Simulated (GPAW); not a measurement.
**How CaSe absorbs and reflects light**

Aim: the dielectric function of CaSe, and the optical constants that follow from it. The cell comes from an older database entry, whose edges can differ from later determinations, mostly by under a per cent.

Main program and level: GPAW 26.7.0; DFT, PBE, plane-wave PAW (GPAW data sets), scalar-relativistic, RPA, optical limit.

The database entry behind the starting cell differs from later determinations by our own check (0.1 to 0.3 % short, probably kX units), so it need not match the best structure at ambient conditions.

### Step 1. The structure

Symmetry: Fm-3m, No. 225, cubic system. The conventional cell has a = 5.912 Å, b = 5.912 Å, c = 5.912 Å, α = 90.00°, β = 90.00°, γ = 90.00°. Nearest to Se lie 6 Ca at 2.96 Å. Nearest to Ca lie 6 Se at 2.96 Å. Farther neighbours and most contacts between anions are not listed.

Structure file:

```
Se Ca
1.0
     0.00000    2.95600    2.95600
     2.95600    0.00000    2.95600
     2.95600    2.95600    0.00000
Se Ca
1 1
Direct
  0.50000 0.50000 0.50000
  0.00000 0.00000 0.00000
```

### Step 2. Bands for the response

At the fixed density, many empty bands are solved on the mesh of the response, since the spectrum sums over them.

This step: DFT, PBE, plane-wave PAW (GPAW data sets), scalar-relativistic, bands at fixed density (GPAW 26.7.0).

Contents of nscf.py:

```python
from ase.dft.bandgap import bandgap
from gpaw import GPAW, FermiDirac

calc = GPAW('gs.gpw').fixed_density(kpts={'size': (10, 10, 10), 'gamma': True}, nbands=40, convergence={'bands': 34},
                                    occupations=FermiDirac(0.001), txt='nscf.txt')
print('gap (eV)', bandgap(calc, output=None)[0])
print('direct gap (eV)', bandgap(calc, direct=True, output=None)[0])
print('top band over the Fermi level (eV)', min(calc.get_eigenvalues(kpt=k)[33] for k in range(len(calc.get_ibz_k_points()))) - calc.get_fermi_level())
calc.write('full.gpw', mode='all')
```

Run with:

```console
OMP_NUM_THREADS=1 python nscf.py
```

Numbers of over 12 decimals in the logs are rounded to 6 here.

What it wrote:

```text
Diagonalizing LCAO Hamiltonian
Converting LCAO to pw mode
convergence criteria:
- Maximum integral of absolute [eigenst]ate change: 4e-08 eV^2 / valence electron
maximum number of iterations: 150

SCF iterations
|iter     |      energy | eigst |  dens |
|iter:   1||             | +3.65 |       |
|iter:   2||             | +2.07 |       |
|iter:   3||             | +0.82 |       |
|iter:   4||             | -0.25 |       |
|iter:   5||             | -1.30 |       |
|iter:   6||             | -2.22 |       |
|iter:   7||             | -3.17 |       |
|iter:   8||             | -3.96 |       |
|iter:   9||             | -4.86 |       |
|iter:  10||             | -5.62 |       |
|iter:  11||             | -6.44 |       |
|iter:  12||             | -7.14 |       |
|iter:  13||             | -7.77c|       |
SCF steps: 13
  __  _  _
 | _ |_)|_||  |
 |__||  | ||/\| - 26.7.0

Versions:
  Python: 3.12.14
  ASE:    3.29.0
  Numpy:  2.5.5
  Scipy:  1.18.1
  Libxc:  7.0.0

Input parameters:
  mode=PW(ecut=500.0),
  convergence={'bands': 34},
  gpts=array([24, 24, 24]),
  kpts=MonkhorstPack(size=(10, 10, 10), gamma=True),
  maxiter=150,
  nbands=40,
  occupations=Occupations(name='fermi-dirac', width=0.001, fixmagmom=False),
  parallel={},
  xc=XC(name='PBE')

--- standard output ---
gap (eV) 2.044872
direct gap (eV) 2.981639
top band over the Fermi level (eV) 26.332112
```

Elapsed: 65 s, on 1 thread of Arm Neoverse V1, shared host; peak memory 0.19 GiB.

This step gave:

| Property | Result |
| --- | --- |
| gap on the k-mesh | 2.045 eV |
| direct gap on the mesh | 2.982 eV |

### Step 3. Dielectric function, RPA

Local fields let the induced charge screen the field inside the cell, which as a rule lowers ε, most along directions where the density is uneven.

This step: DFT, PBE, plane-wave PAW (GPAW data sets), scalar-relativistic, RPA, optical limit (GPAW 26.7.0).

Contents of df.py:

```python
from gpaw.response.df import DielectricFunction

df = DielectricFunction('full.gpw', frequencies={'type': 'nonlinear', 'domega0': 0.03, 'omega2': 8},
                        ecut=50,
                        eta=0.15,
                        nbands=34,
                        txt='df.txt')
for direction in ['x', 'z']:
    df.get_dielectric_function(xc='RPA', direction=direction, filename=f'df_{direction}.csv')
```

Run with:

```console
OMP_NUM_THREADS=1 python df.py
```

What it wrote:

```text
Using integrator: PointIntegrator
NonLinearFrequencyDescriptor(from 0.000 to 72.254 eV, 509 points)
Nonperiodic BCs:  [False False False]
Using integrator: PointIntegrator
NonLinearFrequencyDescriptor(from 0.000 to 72.254 eV, 509 points)
Nonperiodic BCs:  [False False False]

Calculating chi0 body with:
    Ground state adapter containing:
    Number of spins: 1
    Number of kpoints: 1000
    Number of irreducible kpoints: 47
    Number of completely occupied states: 8
    Number of partially occupied states: 8

    Linear response parametrization:
    q_c: [0.0, 0.0, 0.0]
    Number of frequency points: 509
    Planewave cutoff: 50.0
    Number of bands: 34
    Number of planewaves: 51
    Broadening (eta): 0.15

Integrating chi0 body.

Symmetries of q_c:
    Direct symmetries (Uq -> q): 48
    Indirect symmetries (TUq -> q): 0
In total 48 allowed symmetries.

47 groups of equivalent kpoints. 95.3% reduction.

Integral kind: spectral function

Calculating chi0 optical extensions with:
    Ground state adapter containing:
    Number of spins: 1
    Number of kpoints: 1000
    Number of irreducible kpoints: 47
    Number of completely occupied states: 8
    Number of partially occupied states: 8

    Linear response parametrization:
    Number of frequency points: 509
    Planewave cutoff: 50.0
    Number of bands: 34
    Number of planewaves: 51
    Broadening (eta): 0.15
Integrating chi0 head and wings.

Symmetries of q_c:
    Direct symmetries (Uq -> q): 48
    Indirect symmetries (TUq -> q): 0
In total 48 allowed symmetries.

47 groups of equivalent kpoints. 95.3% reduction.

Integral kind: spectral function wings
```

Run time: 10 s. Hardware: 1 thread; peak memory 0.26 GiB.

Numbers from this step:

```
electronic dielectric constant ε∞, mean over x, y and z (by symmetry where fewer were run) : 5.153
main peak of Im epsilon, first axis                                                        : 5.520 eV
```

Some rows of df_x.csv (energy; Re and Im without local fields; Re and Im with them):

```text
0.000000, 6.058525, 0.000000, 5.153187, 0.000000
0.429336, 6.093621, 0.024891, 5.180388, 0.019284
0.878195, 6.210168, 0.054358, 5.270619, 0.042043
1.347938, 6.438399, 0.094694, 5.446895, 0.073008
1.840057, 6.844193, 0.161304, 5.758985, 0.123685
2.356191, 7.600929, 0.311659, 6.336742, 0.236687
2.898142, 9.310088, 1.207715, 7.626922, 0.900691
3.467895, 9.614599, 4.316838, 7.894154, 3.140802
4.067647, 7.250762, 6.520499, 6.316219, 5.089592
4.699832, 4.972329, 7.688628, 4.417715, 5.967678
5.367152, 4.194590, 7.835519, 3.802962, 5.938268
6.072622, 1.928666, 7.418229, 2.186273, 5.560095
6.819608, 0.138772, 6.569405, 1.131192, 5.353233
7.611886, -2.344889, 4.849221, -1.264999, 4.781317
8.453705, -1.714105, 3.054779, -1.082839, 3.247655
9.349861, -0.440344, 1.626754, -0.489015, 1.452251
10.305790, 0.078150, 1.925121, 0.073023, 1.520237
11.327680, -0.495376, 2.388575, 0.353505, 1.886526
12.422601, -0.671127, 0.972105, -0.497253, 1.218679
13.598673, -0.156773, 0.710583, -0.085020, 0.686920
```

Values under the direct gap are tails of Lorentzian lines. The Im ε, E ∥ x or z by photon energy; read off at these points:

```
photon energy (eV)  Im ε, E ∥ x or z
              0.00                 0
              0.50            0.0226
              1.00            0.0491
              1.50            0.0859
              2.00             0.148
              2.50             0.300
              3.00              1.29
              3.50              3.21
              4.00              5.15
              4.50              6.08
              4.61              6.29
              5.00              5.65
              5.50              6.37
              6.00              5.68
              6.28              6.21
              6.50              5.57
              7.00              5.79
              7.50              5.38
              8.00              3.55
              8.50              3.19
              9.00              2.06
              9.50              1.43
             10.00              1.71
             10.50              1.69
             11.00              1.63
             11.50              2.23
             12.00              1.51
             12.50              1.12
             13.00             0.883
             13.50             0.723
```

The Re ε, E ∥ x or z by photon energy:

```
photon energy (eV)  Re ε, E ∥ x or z
               0.0              5.15
               0.5              5.19
               1.0              5.31
               1.5              5.53
               2.0              5.90
               2.5              6.58
               3.0              7.81
               3.5              7.90
               4.0              6.53
               4.5              5.76
               5.0              4.54
               5.5              3.40
               6.0              2.11
               6.5              1.38
               7.0             0.837
               7.5             -1.01
               8.0            -0.973
               8.5             -1.10
               9.0             -1.47
               9.5            -0.290
              10.0           -0.0610
              10.5             0.144
              11.0             0.244
              11.5             0.181
              12.0            -0.417
              12.5            -0.468
              13.0            -0.238
              13.5            -0.131
```

Refractive index n and extinction k against photon energy:

```
photon energy (eV)      n        k
               0.0   2.27        0
               0.5   2.28  0.00496
               1.0   2.30   0.0107
               1.5   2.35   0.0183
               2.0   2.43   0.0305
               2.5   2.57   0.0585
               3.0   2.80    0.230
               3.5   2.87    0.560
               4.0   2.73    0.945
               4.5   2.66     1.14
               5.0   2.43     1.16
               5.5   2.30     1.38
               6.0   2.02     1.41
               6.5   1.89     1.48
               7.0   1.83     1.58
               7.5   1.49     1.80
               8.0   1.16     1.52
               8.5   1.06     1.50
               9.0  0.729     1.41
               9.5  0.764    0.934
              10.0  0.909    0.942
              10.5  0.958    0.880
              11.0  0.973    0.838
              11.5   1.10     1.01
              12.0  0.757    0.995
              12.5  0.612    0.918
              13.0  0.582    0.759
              13.5  0.550    0.658
```

The reflectivity at normal incidence, E ∥ x or z by photon energy; read off at these points:

```
photon energy (eV)  reflectivity at normal incidence, E ∥ x or z (%)
             0.000                                              15.1
             0.250                                              15.1
             0.500                                              15.2
             0.750                                              15.4
             1.000                                              15.6
             1.250                                              15.9
             1.500                                              16.3
             1.750                                              16.7
             2.000                                              17.4
             2.250                                              18.2
             2.500                                              19.3
             2.750                                              20.9
             3.000                                              22.8
             3.250                                              24.4
             3.500                                              24.9
             3.750                                              26.6
             4.000                                              26.2
             4.250                                              25.7
             4.500                                              27.6
             4.562                                              27.9
             4.750                                              26.1
             5.000                                              25.9
             5.250                                              26.9
             5.500                                              28.2
             5.750                                              28.5
             6.000                                              27.2
             6.250                                              28.7
             6.500                                              28.2
             6.750                                              28.7
             7.000                                              30.4
             7.250                                              32.8
             7.500                                              36.8
             7.670                                              37.4
             7.750                                              37.0
             8.000                                              33.6
             8.250                                              31.8
             8.500                                              34.5
             8.750                                              35.9
             9.000                                              41.6
             9.250                                              32.6
             9.500                                              23.3
             9.750                                              17.7
            10.000                                              19.8
            10.250                                              18.3
            10.500                                              16.8
            10.750                                              16.2
            11.000                                              15.3
            11.250                                              15.2
            11.500                                              19.1
            11.750                                              28.8
            11.788                                              29.3
            12.000                                              25.7
            12.250                                              27.1
            12.500                                              28.9
            12.750                                              25.8
            13.000                                              24.4
            13.250                                              21.9
            13.500                                              22.4
            13.750                                              19.1
```

Values under the direct gap are tails of Lorentzian lines. Im ε, E ∥ x or z against photon energy; read off at these points:

```
photon energy (eV)  without local fields  with local fields
              0.00                     0                  0
              0.50                0.0292             0.0226
              1.00                0.0636             0.0491
              1.50                 0.112             0.0859
              2.00                 0.194              0.148
              2.50                 0.397              0.300
              3.00                  1.74               1.29
              3.50                  4.43               3.21
              4.00                  6.65               5.15
              4.50                  7.86               6.08
              4.56                  8.09               6.29
              5.00                  7.32               5.65
              5.50                  8.37               6.37
              6.00                  7.45               5.68
              6.23                  8.09               6.07
              6.50                  7.04               5.57
              7.00                  6.86               5.79
              7.50                  5.50               5.38
              8.00                  3.60               3.55
              8.50                  2.99               3.19
              9.00                  1.74               2.06
              9.50                  1.69               1.43
             10.00                  1.90               1.71
             10.50                  2.17               1.69
             11.00                  2.14               1.63
             11.40                  2.41               2.01
             11.50                  2.30               2.23
             12.00                  1.24               1.51
             12.50                 0.915               1.12
             13.00                 0.795              0.883
             13.50                 0.726              0.723
```

At chosen wavelengths:

```
wavelength (nm)     n      k  R (%)     1/α
           1550  2.29  0.008   15.4   15 µm
            450  2.68  0.101   21.0  355 nm
            405  2.82  0.264   23.0  122 nm
            365  2.87  0.517   24.7   56 nm
            308  2.71  0.949   26.0   26 nm
            248  2.43  1.162   25.9   17 nm
            193  1.90  1.514   29.0   10 nm
```

Below the direct gap, k and the depth come from the tails of the Lorentzian lines, not from transitions.

Rows near the edge hang on the gap, which this functional as a rule makes too small, and phonon-assisted absorption is left out.

### Step 4. Results

| Quantity | Value |
| --- | --- |
| electronic dielectric constant ε∞, mean over x, y and z (by symmetry where fewer were run) (RPA) | 5.15 |
| main peak of Im epsilon, first axis | 5.52 eV |

What this shows: At this level (PBE, RPA) CaSe has ε∞ = 5.15 and n = 2.29 at 1550 nm, and Im ε peaks at 5.5 eV. On the mesh the gap is 2.04 eV and the least direct gap 2.98 eV, so on this mesh the band edges lie at different points. Local fields change the static value along x from 6.06 to 5.15 (-15 %). Distinct maxima of Im ε, read by a parabola through the highest points, lie at 4.59 eV (6.3), 5.17 eV (6.2), 5.52 eV (6.4) and 6.29 eV (6.2). Excitons and phonon-assisted transitions are missing; PBE gaps are as a rule too small, which pulls the onset down and ε∞ up. The sum runs over mesh points, so small or evenly spaced maxima can still be ripples of the mesh.

[Machine, clock and banner lines and Python warnings are left out of the logs.]

[Logs are printed without paths, hosts, clocks, repeated set-up lines and the standing remarks that a program may print on its own settings, such as how far it seeks lower states.]

[Hosts, paths, dates, database ids (printed as entryN), source tags and the programs' standing remarks are cut or masked in the printed files.]
